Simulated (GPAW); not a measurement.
### MgTe: optical spectrum from first principles

Symmetry: F-43m, No. 216, cubic system. Conventional cell: a = 6.464 Å, b = 6.464 Å, c = 6.464 Å, α = 90.00°, β = 90.00°, γ = 90.00°. Te has 4 Mg at 2.80 Å nearest. Mg has 4 Te at 2.80 Å nearest. Farther neighbours and most contacts between anions are not listed.

* method: DFT, LDA, plane-wave PAW (GPAW data sets), scalar-relativistic, RPA, optical limit (and 2 further levels or steps)
* program: GPAW 26.7.0
* settings of one run: response mesh 16×16×16, line width 0.1 eV, local field cutoff 50 eV, cutoff 450 eV, RPA kernel
* cost: 3 runs, 4 min in all on 1 thread of Arm Neoverse V2, shared host (the runs of this entry)
* notes: Excitons and phonon-assisted transitions are missing; LDA gaps are as a rule too small, which pulls the onset down and ε∞ up. Distinct maxima of Im ε, read by a parabola through the highest points, lie at 4.53 eV (13), 6.27 eV (6.3), 6.73 eV (5.4) and 7.46 eV (3.7). Spin-orbit coupling is left out although heavy atoms are present.
* electronic dielectric constant ε∞, mean over x, y and z (by symmetry where fewer were run) (RPA): 5.17
* main peak of Im epsilon, first axis: 4.53 eV

At this level (LDA, RPA) MgTe has ε∞ = 5.17 and n = 2.30 at 1550 nm, and Im ε peaks at 4.5 eV. On the mesh the gap is 2.20 eV and the least direct gap 2.20 eV.

[Hosts, paths, dates, database ids (printed as entryN), source tags and the programs' standing remarks are cut or masked in the printed files.]
